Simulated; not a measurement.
# Monolayer H-MoS2: surface electronic structure, part 2 of 3

How far below the vacuum do the levels of monolayer H-MoS2 lie, and where along the normal do they sit?

From the literature, measured:
- Band energy, valence band maximum at K above that at Gamma: 0.16 eV (scanning tunnelling spectroscopy; monolayer grown on HOPG; 77 K; Difference of STS thresholds assigned to K and Gamma; monolayer on graphite). “Determination of band alignment in the single-layer MoS2/WSe2 heterojunction”, 2015, pmc:4518320.
- Spin–orbit splitting, valence band splitting at K: 144 meV (ARPES, EDC fit, hv=31 eV; MBE-grown epitaxial monolayer islands on graphene/Ir(111); 20 K; From a fit to the energy distribution curve at K; supported on graphene/Ir(111)). “Narrow photoluminescence peak of epitaxial MoS2 on graphene/Ir(111)”, 2018, arxiv:1809.01886.
- Band energy, valence band maximum at Gamma, energy below the Fermi level (onset): 1.8 eV (ARPES, He I; CVD monolayer on sapphire; relative to the Fermi level, so depends on sample doping; measured at Gamma, not the K-point band maximum). “Type‐I Energy Level Alignment at the PTCDA—Monolayer MoS2 Interface Promotes Resonance Energy Transfer and Luminescence Enhancement”, 2021, pmc:8224443.

DFT, PBE, plane-wave PAW, default files, scalar-relativistic (the session's first sound run).

So far, ionisation potential, upper face (eV): step 3 (relaxing the atoms) 5.95.

**4. Layer-resolved bands, DOS and potential (continued)**

Maxima picked by a test of local sharpness, so broad peaks and shoulders can be missing; peaks within 0.45 eV of a curve's cut are left out. Valence peaks, by row:

| photon energy (eV) | binding energy (eV) | height (% of the maximum within 13 eV) | main shell | its share (%) |
| --- | --- | --- | --- | --- |
| 100 | 12.29 | 68.78 | S 3s | 96.31 |
| 100 | 5.037 | 65.77 | S 3p | 94.29 |
| 100 | 3.737 | 85.65 | S 3p | 89.21 |
| 100 | 3.187 | 88.35 | S 3p | 94.18 |
| 100 | 1.687 | 100 | S 3p | 95.5 |
| 250 | 12.29 | 66.92 | S 3s | 87.82 |
| 250 | 5.087 | 72.72 | S 3p | 65.11 |
| 250 | 3.737 | 90.42 | S 3p | 64.59 |
| 250 | 3.187 | 97.73 | S 3p | 65.08 |
| 250 | 1.737 | 100 | S 3p | 72.58 |
| 250 | 0.8867 | 84.2 | S 3p | 58.46 |
| 1487 | 12.29 | 100 | S 3s | 90.06 |
| 1487 | 5.087 | 52.58 | Mo 4d | 57.17 |
| 1487 | 3.737 | 66.62 | Mo 4d | 48.68 |
| 1487 | 3.187 | 70.34 | Mo 4d | 57.48 |
| 1487 | 1.787 | 64.76 | Mo 4d | 50.7 |
| 1487 | 0.6867 | 73 | Mo 4d | 76.7 |
| 8048 | 12.29 | 100 | S 3s | 96.03 |
| 8048 | 5.087 | 14.55 | Mo 4d | 33.13 |
| 8048 | 3.787 | 24.31 | S 3s | 52.24 |
| 8048 | 1.787 | 16.01 | S 3s | 38.43 |
| 8048 | 0.6867 | 15.17 | Mo 4d | 59.18 |

From the valence-band maximum. Table of planar mean, electrostatic potential by z:

| z (Å) | planar mean, electrostatic potential (eV) |
| --- | --- |
| 0.0 | 5.95 |
| 0.5 | 5.95 |
| 1.0 | 5.95 |
| 1.5 | 5.95 |
| 2.0 | 5.95 |
| 2.5 | 5.95 |
| 3.0 | 5.95 |
| 3.5 | 5.95 |
| 4.0 | 5.95 |
| 4.5 | 5.94 |
| 5.0 | 5.93 |
| 5.5 | 5.85 |
| 6.0 | 5.49 |
| 6.5 | 3.74 |
| 7.0 | -3.40 |
| 7.5 | -7.65 |
| 8.0 | -6.79 |
| 8.5 | -10.3 |
| 9.0 | -18.3 |
| 9.5 | -13.0 |
| 10.0 | -6.25 |
| 10.5 | -7.80 |
| 11.0 | -5.33 |
| 11.5 | 2.55 |
| 12.0 | 5.26 |
| 12.5 | 5.80 |
| 13.0 | 5.92 |
| 13.5 | 5.94 |
| 14.0 | 5.95 |
| 14.5 | 5.95 |
| 15.0 | 5.95 |
| 15.5 | 5.95 |
| 16.0 | 5.95 |
| 16.5 | 5.95 |
| 17.0 | 5.95 |
| 17.5 | 5.95 |

Shapes are the site's partial DOS without matrix elements, which overweights lines from ligand s bands. The intensity by emission energy less the core level's binding energy, zero at the valence-band maximum; read off at these points; values in % of the unpolarised maximum:

| emission energy less the core level's binding energy (eV) | S K-beta | S K-beta, E along x | S K-beta, E along y | S K-beta, E along z | S L2,3 | Mo L-beta2 |
| --- | --- | --- | --- | --- | --- | --- |
| -15.50 | 0.643 | 0.619 | 0.619 | 0.692 | 4.54 | 3.78 |
| -15.00 | 0.777 | 0.739 | 0.739 | 0.854 | 6.86 | 4.65 |
| -14.50 | 0.991 | 0.927 | 0.927 | 1.12 | 11.6 | 5.89 |
| -14.00 | 1.33 | 1.23 | 1.23 | 1.52 | 20.8 | 7.68 |
| -13.50 | 1.79 | 1.68 | 1.68 | 2.02 | 34.7 | 10.2 |
| -13.00 | 2.33 | 2.21 | 2.21 | 2.56 | 59.0 | 13.4 |
| -12.50 | 2.73 | 2.58 | 2.58 | 3.02 | 92.6 | 16.3 |
| -12.00 | 2.55 | 2.37 | 2.37 | 2.89 | 89.8 | 17.0 |
| -11.50 | 2.03 | 1.92 | 1.92 | 2.26 | 44.3 | 15.0 |
| -11.00 | 1.75 | 1.71 | 1.71 | 1.85 | 19.7 | 12.4 |
| -10.50 | 1.73 | 1.72 | 1.72 | 1.74 | 10.6 | 10.4 |
| -10.00 | 1.86 | 1.88 | 1.88 | 1.82 | 6.63 | 9.38 |
| -9.50 | 2.12 | 2.16 | 2.16 | 2.02 | 4.54 | 9.16 |
| -9.00 | 2.51 | 2.59 | 2.59 | 2.35 | 3.31 | 9.62 |
| -8.50 | 3.09 | 3.22 | 3.22 | 2.84 | 2.54 | 10.8 |
| -8.00 | 3.98 | 4.18 | 4.18 | 3.57 | 2.04 | 12.7 |
| -7.50 | 5.40 | 5.75 | 5.75 | 4.72 | 1.70 | 15.8 |
| -7.00 | 7.95 | 8.59 | 8.59 | 6.68 | 1.50 | 20.9 |
| -6.50 | 13.3 | 14.7 | 14.7 | 10.6 | 1.47 | 29.1 |
| -6.00 | 26.4 | 29.7 | 29.7 | 19.9 | 2.02 | 41.7 |
| -5.50 | 50.8 | 56.6 | 56.6 | 39.1 | 3.77 | 57.4 |
| -5.00 | 66.2 | 73.0 | 73.0 | 52.7 | 4.46 | 69.9 |
| -4.50 | 63.9 | 66.8 | 66.8 | 58.1 | 4.52 | 77.8 |
| -4.00 | 77.9 | 69.4 | 69.4 | 94.8 | 11.6 | 86.5 |
| -3.76 | 84.8 | 75.3 | 75.3 | 104 | 13.9 | 90.9 |
| -3.50 | 87.9 | 83.8 | 83.8 | 96.2 | 9.76 | 95.2 |
| -3.26 | 90.3 | 92.6 | 92.6 | 85.6 | 6.98 | 98.1 |
| -3.16 | 90.0 | 94.4 | 94.4 | 81.3 | 6.17 | 98.9 |
| -3.00 | 86.7 | 92.8 | 92.8 | 74.6 | 4.65 | 99.7 |
| -2.50 | 76.7 | 80.5 | 80.5 | 69.0 | 2.45 | 99.4 |
| -2.00 | 91.7 | 84.1 | 84.1 | 107 | 5.24 | 97.7 |
| -1.66 | 99.9 | 85.1 | 85.1 | 130 | 6.27 | 96.3 |
| -1.56 | 99.0 | 83.5 | 83.5 | 130 | 5.49 | 96.2 |
| -1.50 | 97.6 | 81.9 | 81.9 | 129 | 4.98 | 96.1 |
| -1.00 | 78.4 | 63.2 | 63.2 | 109 | 2.79 | 98.0 |
| -0.50 | 48.2 | 39.1 | 39.1 | 66.3 | 2.41 | 93.3 |
| 0.00 | 23.8 | 19.0 | 19.0 | 33.5 | 0.978 | 71.7 |
| 0.50 | 10.7 | 8.89 | 8.89 | 14.2 | 0.357 | 46.7 |
| 1.00 | 6.31 | 5.47 | 5.47 | 7.99 | 0.295 | 30.1 |

Window up to 6.3 eV. Shell moments, by row:

| element | shell | occupied states an atom | centre of occupied part (eV) | rms width of occupied part (eV) | centre up to the window's top (eV) | rms width up to the window's top (eV) |
| --- | --- | --- | --- | --- | --- | --- |
| S | 3s | 1.757 | -11.44 | 2.933 | -10.45 | 4.705 |
| S | 3p | 4.241 | -3.094 | 1.846 | -1.472 | 3.205 |
| Mo | 5s | 0.5171 | -9.533 | 4.641 | -6.644 | 7.103 |
| Mo | 5p* | 0.3014 | -3.916 | 3.508 | 3.058 | 4.33 |
| Mo | 4d | 5.18 | -3.408 | 3.082 | -0.4468 | 3.946 |

Shapes are the site's partial DOS without matrix elements, which overweights lines from ligand s bands. Emission peaks, by row:

| line | energy (eV) | height (%) |
| --- | --- | --- |
| S K-beta | -4.987 | 66.4 |
| S K-beta | -3.237 | 90.4 |
| S K-beta | -1.687 | 100 |
| S K-beta, E along x | -4.987 | 73.19 |
| S K-beta, E along x | -3.137 | 94.6 |
| S K-beta, E along x | -1.787 | 85.72 |
| S K-beta, E along y | -4.987 | 73.19 |
| S K-beta, E along y | -3.137 | 94.6 |
| S K-beta, E along y | -1.787 | 85.72 |
| S K-beta, E along z | -3.787 | 103.8 |
| S K-beta, E along z | -1.587 | 130.2 |
| S L2,3 | -12.24 | 100 |
| S L2,3 | -3.787 | 14.1 |
| S L2,3 | -1.787 | 6.66 |
| Mo L-beta2 | -12.14 | 17.1 |
| Mo L-beta2 | -2.837 | 100 |
| Mo L-beta2 | -0.8867 | 98.24 |

The broadened DOS, unweighted empty DOS by E, zero at the valence-band maximum; read off at these points:

| E (eV) | broadened DOS, unweighted empty DOS (states/eV/cell) |
| --- | --- |
| -0.96 | 0 |
| -0.66 | 0 |
| -0.36 | 0 |
| 0.04 | 0 |
| 0.34 | 0 |
| 0.64 | 0 |
| 0.94 | 1.8e-4 |
| 1.24 | 0.00958 |
| 1.64 | 0.384 |
| 1.94 | 1.98 |
| 2.24 | 3.93 |
| 2.54 | 4.39 |
| 2.84 | 3.78 |
| 3.14 | 2.83 |
| 3.54 | 1.90 |
| 3.84 | 1.60 |
| 4.14 | 1.91 |
| 4.24 | 2.01 |
| 4.44 | 1.86 |
| 4.74 | 0.971 |
| 5.14 | 0.200 |
| 5.44 | 0.250 |
| 5.74 | 0.578 |

The spectra weight each projected shell by its atomic cross section (Dirac–Hartree–Slater) and angular factor, for linear light with the analyser at 0° from the polarisation. Broadening, on top of any smearing of the DOS itself: a Gaussian of 0.35 eV and a Lorentzian of 0.2 eV plus 0.08 times the binding energy (full widths), Fermi edge at 300 K. Each atom is damped by exp[−depth/(λ cos θ)], θ = 75° from the normal, λ from the universal curve. Curves are cut 10 eV under the photon energy, above any shell that the free atom's threshold puts out of reach, or at the lower edge of the window: 15.9 eV at 100 eV, 15.9 eV at 250 eV, 15.9 eV at 1486.7 eV and 15.9 eV at 8047.8 eV. A star in tables and legends marks shells that hold the states left over by the projection (1.1 % of the filled ones), a stand-in for orbitals that the files don't project on. Dipole terms alone, which is rough above 3 keV; no background, satellites or final-state effects.

Share of each shell in the spectrum's area (%), by photon energy:

| shell | 100 eV | 250 eV | 1486.7 eV | 8047.8 eV |
| --- | --- | --- | --- | --- |
| S 3s | 31.0 | 25.4 | 41.9 | 78.2 |
| S 3p | 68.3 | 48.2 | 18.7 | 5.0 |
| Mo 5s | 0.3 | 0.4 | 1.3 | 5.8 |
| Mo 4d | 0.3 | 25.9 | 37.9 | 10.6 |

Regions along c: top from 10.2 to 14.6 Å, middle from 8.3 to 9.8 Å.

States with weight above 0.08 nearest the zero at K of the zone, within the window kept, -5.8 to 4.2 eV (levels that the program groups as degenerate share a row):

| E (eV) | weight, total | weight, top | weight, middle |
| --- | --- | --- | --- |
| -5.44 | 1.00 | 0.24 | 0.29 |
| -4.60 | 1.00 | 0.33 | 0.13 |
| -4.08 | 1.00 | 0.28 | 0.25 |
| -3.54 | 1.00 | 0.25 | 0.42 |
| -2.88 | 1.00 | 0.39 | 0.06 |
| -2.15 | 1.00 | 0.28 | 0.30 |
| 0.00 | 1.00 | 0.09 | 0.76 |
| 1.72 | 1.00 | 0.05 | 0.75 |
| 3.08 | 1.00 | 0.25 | 0.46 |
| 3.60 | 1.00 | 0.11 | 0.68 |

States with weight above 0.08 nearest the zero at Γ of the zone, within the window kept, -5.8 to 4.2 eV (levels that the program groups as degenerate share a row):

| E (eV) | weight, total | weight, top | weight, middle |
| --- | --- | --- | --- |
| -5.63 | 1.00 | 0.21 | 0.49 |
| -2.60 | 2.00 | 0.23 | 1.27 |
| -1.79 | 1.00 | 0.31 | 0.16 |
| -1.48 | 2.00 | 0.36 | 0.87 |
| -0.01 | 1.00 | 0.20 | 0.41 |
| 2.81 | 2.00 | 0.51 | 0.70 |
| 3.06 | 2.00 | 0.61 | 0.66 |

States with weight above 0.08 nearest the zero at M of the zone, within the window kept, -5.8 to 4.2 eV (levels that the program groups as degenerate share a row):

| E (eV) | weight, total | weight, top | weight, middle |
| --- | --- | --- | --- |
| -5.79 | 1.00 | 0.29 | 0.23 |
| -4.81 | 1.00 | 0.34 | 0.15 |
| -4.07 | 1.00 | 0.23 | 0.45 |
| -3.16 | 1.00 | 0.20 | 0.37 |
| -1.87 | 1.00 | 0.32 | 0.23 |
| -0.94 | 1.00 | 0.33 | 0.17 |
| -0.62 | 1.00 | 0.16 | 0.52 |
| 2.30 | 1.00 | 0.04 | 0.88 |
| 2.81 | 1.00 | 0.08 | 0.74 |
| 3.91 | 1.00 | 0.18 | 0.45 |

The largest force component on a free atom is 0.126 eV/Å. The relaxation held a dispersion term that this run leaves out, so the two needn't agree; the term doesn't enter the levels.

**5. With spin–orbit coupling**

This step: DFT, PBE, plane-wave PAW, default files, with spin-orbit coupling.

Spin–orbit coupling splits and shifts levels of heavy atoms, so the bands are solved again with spinors.

The input, input.yaml:

```yaml
crystal:
  lattice:
    - [3.1690000002, 0.0, 0.0]
    - [-1.5845000001, 2.7444345048, 0.0]
    - [0.0, 0.0, 18.130296]
  atoms:
    - { symbol: S, position: [0.6666666667, 0.3333333333, 0.5861096553] }
    - { symbol: Mo, position: [0.3333333333, 0.6666666667, 0.5] }
    - { symbol: S, position: [0.6666666667, 0.3333333333, 0.4138903447] }
kpoints:
  mp_grid: { grid: [12, 12, 1] }
  band_path:
    path:
      - [0.3333333333333, 0.3333333333333, 0.0]
      - [0.0, 0.0, 0.0]
      - [0.5, 0.0, 0.0]
      - [0.3333333333333, 0.3333333333333, 0.0]
    npoints: 20
scf:
  occupations: { method: fermi_dirac, width: 0.02 }
  n_extra_bands: 16
hamiltonian:
  xc: pbe
  pseudopotentials: { kind: paw_fr }
output:
  forces: true
  write_potential: true
  volumetric_format: []
  fatbands: true
magnetization:
  noncollinear: true
  spin_orbit: true
```

Run with:

```bash
dft run input.yaml --threads 2 --pin off --max-ram 4096MiB --backend cpu --events-out ev --progress --plain --runs-dir out
```

It took 64 s on 2 threads of Arm Neoverse V2, shared host; peak memory 0.76 GiB.

This step gave:

```yaml
free_energy: -6763.9914 eV
fermi_energy: 0.4352 eV
gap_on_the_k_mesh: 1.642 eV
gap_on_the_path: 1.641 eV
least_direct_gap_on_the_path: 1.641 eV
valence_top_on_path: 0 eV
ionisation_potential_upper_face: 5.871 eV
upper_vacuum_level_less_the_lowest_empty_level_kohn_sham_affinity: 4.230 eV
ionisation_potential_lower_face: 5.871 eV
```

The electronic bands at the labelled points (eV, zero at the valence-band maximum; v1 is the highest filled band, c1 the lowest empty one):

| point | v4 | v3 | v2 | v1 | c1 | c2 | c3 | c4 |
| --- | --- | --- | --- | --- | --- | --- | --- | --- |
| K | -2.24 | -2.21 | -0.15 | 0.00 | 1.64 | 1.64 | 2.99 | 3.02 |
| halfway | -1.12 | -1.08 | -0.89 | -0.82 | 1.85 | 1.92 | 2.43 | 2.45 |
| Γ | -1.51 | -1.51 | -0.08 | -0.08 | 2.69 | 2.69 | 2.77 | 2.77 |
| halfway | -1.39 | -1.39 | -0.79 | -0.79 | 2.11 | 2.11 | 2.33 | 2.33 |
| M | -1.02 | -1.02 | -0.69 | -0.69 | 2.22 | 2.22 | 2.74 | 2.74 |
| halfway | -1.96 | -1.95 | -0.43 | -0.32 | 2.08 | 2.13 | 2.95 | 3.10 |
| K | -2.24 | -2.21 | -0.15 | 0.00 | 1.64 | 1.64 | 2.99 | 3.02 |

Side by side:

| quantity | this run | base run | difference |
| --- | --- | --- | --- |
| ionisation potential, upper face (eV) | 5.8713 | 5.947 | -0.0757 |
| upper vacuum level less the lowest empty level (Kohn–Sham affinity) (eV) | 4.2298 | 4.2271 | 0.00270 |
| gap on the k-mesh (eV) | 1.6415 | 1.7200 | -0.0785 |

One result that differs is the gap on the k-mesh, 1.64 eV against 1.72 eV.

**6. Core levels by total-energy differences**

This step: DFT, PBE, plane-wave PAW, default files, scalar-relativistic.

System of this step: MoS2. The cell holds 12 atoms: 8 S and 4 Mo. Its edges and angles: a = 6.338 Å, b = 6.338 Å, c = 18.130 Å, α = 90.0°, β = 90.0°, γ = 120.0°. It derives from MoS2. How the cell was made: sheets cut from a layered crystal; 1 sheet. Regions: L1, 4 atoms (4 S); L2, 4 atoms (4 Mo); L3, 4 atoms (4 S). Vacuum lies along c.

One site of each element is chosen, so the run gives levels and no shifts between sites. Each chosen atom gets a core hole in a self-consistent pass of its own, in a cell repeated 2×2×1 to part the hole from its images.

The input, input.yaml:

```yaml
crystal:
  lattice:
    - [6.3380000005, 0.0, 0.0]
    - [-3.1690000002, 5.4888690096, 0.0]
    - [0.0, 0.0, 18.130296]
  atoms:
    - { symbol: S, position: [0.3333333333, 0.1666666667, 0.5861096553] }
    - { symbol: S, position: [0.3333333333, 0.6666666667, 0.5861096553] }
    - { symbol: S, position: [0.8333333333, 0.1666666667, 0.5861096553] }
    - { symbol: S, position: [0.8333333333, 0.6666666667, 0.5861096553] }
    - { symbol: Mo, position: [0.1666666667, 0.3333333333, 0.5] }
    - { symbol: Mo, position: [0.1666666667, 0.8333333333, 0.5] }
    - { symbol: Mo, position: [0.6666666667, 0.3333333333, 0.5] }
    - { symbol: Mo, position: [0.6666666667, 0.8333333333, 0.5] }
    - { symbol: S, position: [0.3333333333, 0.1666666667, 0.4138903447] }
    - { symbol: S, position: [0.3333333333, 0.6666666667, 0.4138903447] }
    - { symbol: S, position: [0.8333333333, 0.1666666667, 0.4138903447] }
    - { symbol: S, position: [0.8333333333, 0.6666666667, 0.4138903447] }
kpoints:
  mp_grid: { grid: [6, 6, 1] }
scf:
  occupations: { method: fermi_dirac, width: 0.02 }
  n_extra_bands: 8
hamiltonian:
  xc: pbe
  pseudopotentials: { kind: paw }
output:
  forces: true
  write_potential: true
  volumetric_format: []
  core_levels:
    shells: { Mo: "3d", S: "2p" }
    counted_from: conduction_bottom
    add_spin: always
```

It took 85 s on 2 threads; peak memory 1.2 GiB.

This step gave:

```
free energy                                                         : -27051.2519 eV
Fermi energy                                                        : 0.4078 eV
symmetry operations                                                 : 48
gap on the k-mesh                                                   : 1.720 eV
ionisation potential, upper face                                    : 5.947 eV
upper vacuum level less the lowest empty level (Kohn–Sham affinity) : 4.227 eV
ionisation potential, lower face                                    : 5.947 eV
```

Levels are total-energy differences with one electron taken from the core. The electron stays in the lowest empty state, so these are excitation energies, not binding energies. The hole's nearest image is 6.3 Å away.

| atom | region | shell | level (eV) | shift (eV) | j lines (eV) | doubts |
| --- | --- | --- | --- | --- | --- | --- |
| S1 | layer 1 | 2p | 162.69 | - | 163.49 / 162.29 | - |
| Mo5 | layer 2 | 3d | 228.56 | - | 230.47 / 227.29 | - |

Levels of p, d and f shells are means over their two j lines, weighted by degeneracy; the splitting comes from the atom's own solve. 

(Continued in part 3 of 3.)

[Logs are printed without paths, hosts, clocks, repeated set-up lines and the standing remarks that a program may print on its own settings, such as how far it seeks lower states.]

[Hosts, paths, dates, database ids (printed as entryN), source tags and the programs' standing remarks are cut or masked in the printed files.]

[Maps of the electrostatic potential energy from the program leave out the sawtooth potential of an applied field or a dipole correction, so their vacuum need not be flat; work functions include it.]
